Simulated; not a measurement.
# Sn_C (+1) in a 128-atom cell of C (Fd-3m), part 2 of 2

Aim: the structure, spin and electronic states of Sn_C in C (Fd-3m) with charge +1. The model is a cell of 128 host atoms with 1 C taken out and 1 Sn put in.

Plane-wave PAW DFT, PBEsol; relaxation and single points of a defect supercell at fixed charge in a uniform background.

So far: Starting point; Geometry, PBEsol.

### 3. Levels and charges at this geometry

Level of this step: plane-wave PAW DFT, PBEsol; single point of a charged defect supercell on the structure relaxed with PBEsol; PAW set soft_1.

Defect states can disperse in a cell of this size, so the energy is taken again at a 2×2×2 shifted mesh, on the relaxed structure. This run also reports how far each state near the gap is spread, and the spin density at the nuclei.

The sampling is now a 2×2×2 shifted mesh.

qp1_M1.point/input.yaml

```yaml
crystal:
  checkpoint: "../qp1_M1.relax.run"
  host: checkpoint
total_charge: 1
basis:
  ecutwfc: 420
  xc_grid: 2
hamiltonian:
  xc: pbesol
  pseudopotentials: { kind: paw, paw: { folder: soft_1 }, xc_functional: pbe }
kpoints:
  mp_grid: { grid: [2, 2, 2], shift: [0.5, 0.5, 0.5] }
magnetization:
  spin_polarized: true
  initial_magnetization: 1
  spin_locking: { lock_magnetization: hard }
scf:
  occupations: { method: fermi_dirac, width: 0.01 }
  max_iter: 80
output:
  forces: true
  eigenvalues: true
  charged_corrections:
    epsilon: 5.87
    static_epsilon: 5.87
    defect_position: [0.5, 0.5, 0.5]
  eigenstates: { localisation: true }
  populations: true
  efg: {}
checkpoint:
  read: "../qp1_M1.relax.run"
  write: "../qp1_M1.point.run"
  compress: false
  write_wavefunctions: false
  write_every: 100000
```

Launch:

```sh
dft run input.yaml --threads 4 --pin off --max-ram 7536MiB --backend cpu --events-out ev --progress --plain --runs-dir out
```

Numbers of over 12 decimals in the logs are rounded to 6 here.

The log of the run:

```text
[...]
Warning: at least one further symmetry operation maps every atom of the structure, as the run holds it, onto an atom to within 2.76e-5 (fractional), and is not used: no operation is sought that the atoms, as the run holds them, miss by more than 2.00e-5, [...]
crystal.checkpoint: the structure is that of <dir>, a `relax` run, at its step 16: its result, under pbesol at a charge of 1 e; 128 atoms read, 0 with a starting moment; crystal.structure_sha256 for this input is
Sn: output.efg is read without spin–orbit coupling, which moves field gradients at and beside such atoms by some per cent and up to a factor of two; PAW files take it under magnetization.noncollinear and magnetization.spin_orbit
[...]
Crystal: 128 atoms, lattice volume = 718.100 Å³
Basis set: ecut = 420 eV, 14163 PW (Γ), exchange–correlation on 144×144×144 points (8 copies of the dense FFT grid, shifted against one another)
Bands: 389, of which v1, the nominal top of the filled ones, is band 261 counted from 1 (260 counted from 0)
Symmetry: 1 space group operations
[...]
k-points: 4 of 8 (time reversal used)
[...]
Stability of the state it starts from, as read at its close in the collinear treatment: not read negative (Ritz values of 1 − χ₀K, real part plus size of imaginary part, from 1.0 to 3.4, by its mixing steps under no symmetry); [...]
Starting moments: Σ|m| = 1 μB on 128 of 128 sites; this step starts from the density that it was given
[...]
iter 1 solved again at ethr=1.32e-5 eV; its pass at ethr=3.10e-3 eV (dr2=6.89e-2 eV) is discarded
[...]
SCF iter   8: F=-37277.167085 eV  HF=-37277.167085 eV  |F-HF|=1.31e-10  |Δ(HF+E_count)|=  4.73e-10  Δρ=1.83e-7 (↑1.83e-7 ↓1.53e-7)  dr2=4.06e-10  dr2_m=7.98e-11  M=1.000 μB ∫|m|=1.029 μB  ethr=1.51e-12  ⟨swp⟩=2.5  Hψ=5262  notcnv=0
SCF 1 converged in 8 iterations: F = -37277.167085 eV  dr2 = 4.06e-10
[...]
SCF converged after 8 iterations
[...]
Magnetization: 1.0000 μB (261.0000 up, 260.0000 down)
Absolute magnetization: 1.0311 μB (∫|ρ↑−ρ↓|, with the PAW one-centre terms)
[...]
Per-site moments (μB) at R_I (Å): [(0.000706309, 0.633864), (0.00187893, 0.633617), (0.000655338, 0.633146), [... 125 left out ...]
Free energy (F): -37277.167085 eV
[...]
Internal energy: -37277.167023 eV  (E = F + TS)
E sigma→0 (E₀):  -37277.167054 eV
Entropy (-TS):   -0.000062 eV (-0.000 meV/atom)
Fermi energy:    13.987599 (↑ 16.113483, ↓ 13.904973) eV
[...]
--- Forces (eV/Å), atoms counted from 1 ---
  atom   1  C      0.06892679     0.01515377     0.01416617
  atom   2  C     -0.06976032    -0.01292092    -0.01342567
  [... 50 atoms left out ...]
  atom  53  C      0.07730546    -0.09254213    -0.09154010
  atom  54  C     -0.13196905     0.21427703     0.21055835
  atom  55  C      0.17975720    -0.07754723    -0.09634917
  [... 5 atoms left out ...]
  atom  61  C      0.17874900    -0.09645859    -0.07266976
  [... 16 atoms left out ...]
  atom  78  C     -0.42045810     0.25199107     0.03357548
  [... 5 atoms left out ...]
  atom  84  C     -0.41960497     0.03832540     0.24961171
  atom  85  Sn     0.32445567    -0.12167948    -0.12039426
  atom  86  C     -0.12129378    -0.03137755    -0.03295978
  [... 22 atoms left out ...]
  atom 109  C      0.20425719    -0.09895523    -0.08825948
  [... 5 atoms left out ...]
  atom 115  C      0.20098705    -0.09333643    -0.09512218
  [... 13 atoms left out ...]
  max |Σ_I F_I| component: 1.93e-6 eV/Å
--- PAW observables at the nuclei: V_zz in 10²¹ V/m², potentials from the cell's mean, atoms counted from 1 ---
  [... 104 lines on atoms farther from the defect left out ...]
  atom  53  C  V_zz =    -0.420118   η = 0.4094   by run symmetry: allowed
            electrostatic potential = -419.414813 V   contact ρ = 860.003713 e/Å³   contact ρ_s (e/Å³): all electrons -0.028474, valence -0.014470
  atom  54  C  V_zz =    -1.542025   η = 0.1363   by run symmetry: allowed
[...]
atom  55  C  V_zz =    +0.242380   η = 0.7159   by run symmetry: allowed
[...]
atom  61  C  V_zz =    +0.242163   η = 0.7256   by run symmetry: allowed
[...]
atom  78  C  V_zz =    -2.419956   η = 0.1572   by run symmetry: allowed
[...]
atom  84  C  V_zz =    -2.418183   η = 0.1578   by run symmetry: allowed
[...]
atom  85  Sn V_zz =   +18.511173   η = 0.6455   by run symmetry: allowed
[...]
atom  86  C  V_zz =    -3.102234   η = 0.0571   by run symmetry: allowed
[...]
atom 109  C  V_zz =    -0.425538   η = 0.6064   by run symmetry: allowed
[...]
atom 115  C  V_zz =    -0.423823   η = 0.6121   by run symmetry: allowed
[...]
--- Charged-cell corrections in eV (Makov–Payne, q = +1.000 e, ε = 5.870) ---
[...]
E_corr1          = +0.395605  (monopole, q²α_M/2εL)
[...]
--- Band table (eV; the first three rows and the last of 8) ---
[...]
[... further k-points left out ...]
--- Löwdin populations: 128 sites ---
  site symbol       q [e]    m [muB]
     0      C      3.9818     0.0009
     1      C      3.9813     0.0030
  [... 50 atoms left out ...]
    52      C      3.9835     0.0087
    53      C      4.2347     0.1719
    54      C      3.9838     0.0147
  [... 5 atoms left out ...]
    60      C      3.9838     0.0147
  [... 16 atoms left out ...]
    77      C      4.2796     0.0791
  [... 5 atoms left out ...]
    83      C      4.2795     0.0794
    84     Sn     12.4576     0.0613
    85      C      4.3087     0.0085
  [... 22 atoms left out ...]
   108      C      3.9827     0.0158
  [... 5 atoms left out ...]
   114      C      3.9827     0.0159
  [... 13 atoms left out ...]
  spilling = 0.003274 (of n_electrons = 521.000000)
```

Wall time 4.3 min (4 threads of Arm Neoverse V1, shared host); peak memory 5.6 GiB; 17 min of CPU time.

Under PBEsol at a 2×2×2 shifted mesh the largest force component on this structure is 0.42 eV/Å, so it isn't at rest in these settings.

States next to the filling edge at the first k-point, on the run's own zero (eigenstates.tsv). The participation number counts the atoms that a state is spread over, of 128; bands count from 0.

```
spin  band  energy (eV)  occupation  participation  largest share on  share
down   253       12.536        1.00          109.2                C2   0.02
down   254       12.575        1.00          108.3              C100   0.02
down   255       12.893        1.00           86.7               C86   0.05
down   256       13.254        1.00           62.0               C78   0.06
down   257       13.308        1.00           68.3               C54   0.08
down   258       13.672        1.00           17.5               C86   0.19
down   259       14.042        0.00           28.6               C78   0.11
down   260       14.212        0.00           24.2               C54   0.16
down   261       18.332        0.00          106.7               C53   0.02
down   262       18.341        0.00          111.7               C76   0.02
down   263       18.352        0.00          112.2              Sn85   0.02
  up   255       12.880        1.00           84.3               C86   0.06
  up   256       13.209        1.00           54.7               C78   0.07
  up   257       13.234        1.00           55.9               C54   0.09
  up   258       13.636        1.00           18.2               C86   0.19
  up   259       13.967        1.00           34.6               C78   0.09
  up   260       14.070        1.00           33.9               C54   0.12
  up   261       18.322        0.00          106.2               C53   0.02
  up   262       18.329        0.00          113.7               C76   0.02
  up   263       18.336        0.00          109.0              Sn85   0.02
  up   264       18.420        0.00          117.0              C118   0.01
  up   265       18.441        0.00          117.7              C117   0.01
```

Löwdin populations of the atoms near the centre, and their excess over far atoms of the same element, which can also hold differences between inequivalent host sites (the log counts sites from 0):

| atom | distance from the centre (Å) | electrons | excess |
| --- | --- | --- | --- |
| Sn85 | 0.01 | 12.458 | - |
| C78 | 1.88 | 4.280 | 0.298 |
| C84 | 1.88 | 4.279 | 0.298 |
| C86 | 1.88 | 4.309 | 0.327 |
| C54 | 1.90 | 4.235 | 0.253 |
| C55 | 2.57 | 3.984 | 0.002 |
| C61 | 2.57 | 3.984 | 0.002 |
| C115 | 2.58 | 3.983 | 0.001 |

The largest moments in the atoms' spheres: C54 0.08, C84 0.04, C78 0.04, Sn85 0.02, C24 0.02, C30 0.02 μB.

Isotropic hyperfine couplings from the contact spin densities (Fermi contact term with core polarisation, no dipolar part), the largest:

| atom | isotope | distance from the centre (Å) | contact spin density (e/Å³) | A (MHz) |
| --- | --- | --- | --- | --- |
| Sn85 | 119Sn | 0.01 | -0.757 | 187.9 |
| C54 | 13C | 1.90 | 0.0682 | 11.4 |
| C22 | 13C | 3.92 | 0.0349 | 5.8 |
| C24 | 13C | 3.92 | 0.0287 | 4.8 |
| C30 | 13C | 3.92 | 0.0287 | 4.8 |
| C53 | 13C | 2.58 | -0.0285 | -4.7 |
| C61 | 13C | 2.57 | -0.0284 | -4.7 |
| C55 | 13C | 2.57 | -0.0284 | -4.7 |
| C84 | 13C | 1.88 | 0.0186 | 3.1 |
| C78 | 13C | 1.88 | 0.0185 | 3.1 |

From the caveats of place-levels on the PBEsol run of this state at a 2×2×2 shifted mesh, each cut to its opening words:

- charge +1 (1 μB): it parts from the run at its places by a charge that spreads by about 2.2 Å along one vector (1.4 Å or more is wide), by its potential at epsilon 5.87, taken [...]
- charge +1 (1 μB): a band-filling correction moves a carrier to the host's band edge, which changes its energy by -0.182 eV
- charge +1 (1 μB): its moments are held at its close (magnetization.spin_locking), by a field of 0.047 eV a Bohr magneton, and its energy and levels are of the state that this [...]

### 4. Results

* charge: +1
* total moment: 1.00 μB, locked in the input
* energy gained in the first finished relaxation of this state as set up: 27.52 eV, from the randomly displaced start
* largest displacement from the ideal sites: 0.35 Å
* neighbours of Sn85: C 1.87, C 1.88, C 1.88, C 1.91, C 2.57, C 2.57, C 2.58, C 2.58, C 2.58, C 2.59, C 2.59, C 2.59, C 2.59, C 2.59 Å
* move of Sn85 off its site: 0.01 Å
* states at the filling edge: highest filled above lowest empty

**Reading.** At charge +1 the cell relaxes by 27.52 eV from its start (a figure that depends in part on that start) in its first finished relaxation; after the last one (PBEsol) atoms stand up to 0.35 Å from the ideal sites. place-levels (PBEsol) holds charge +1 at 1 μB, and puts (+1/0) at 0.00 eV (with band filling) above the valence top, with a gap of 4.02 eV. The energy fell by 27.518 eV from the randomly displaced start; against the sites as typed, C54 ends farthest off, by 0.35 Å, once the mean shift is taken out. Against a neutral run at the same places, place-levels reads the difference in charge as wide (2.22 Å where it is widest against the cell, wide from 1.42 Å); the carrier so read can be that of either run. Under PBEsol at a 2×2×2 shifted mesh, the highest filled level lies above the lowest empty one, over k-points or spin channels, under a smearing of 0.01 eV. Under PBEsol at a 2×2×2 shifted mesh, the place-levels run that reads this state adds a band-filling term of -0.18 eV, which it does where it finds carriers beyond a band edge of the host. Under PBEsol the spin or a carrier reads as spread out; as far as it is, those hyperfine couplings shrink as the cell grows and aren't those of a centre alone. Limits: PBEsol makes the gap too small and tends to spread out bound carriers; spin–orbit coupling, which can matter with heavy atoms, is left out; force components of up to 0.42 eV/Å remain in a run at the final settings.

[Logs are printed without paths, hosts, clocks, repeated set-up lines and the standing remarks that a program may print on its own settings, such as how far it seeks lower states.]

[Hosts, paths, dates, database ids (printed as entryN), source tags and the programs' standing remarks are cut or masked in the printed files.]

[A defect's name tells the site on which it was built; relaxed atoms can leave that site.]

[For some hosts the program warned that the k-mesh of the response run may be too coarse for force constants and the static dielectric constant; such warnings are not shown here.]
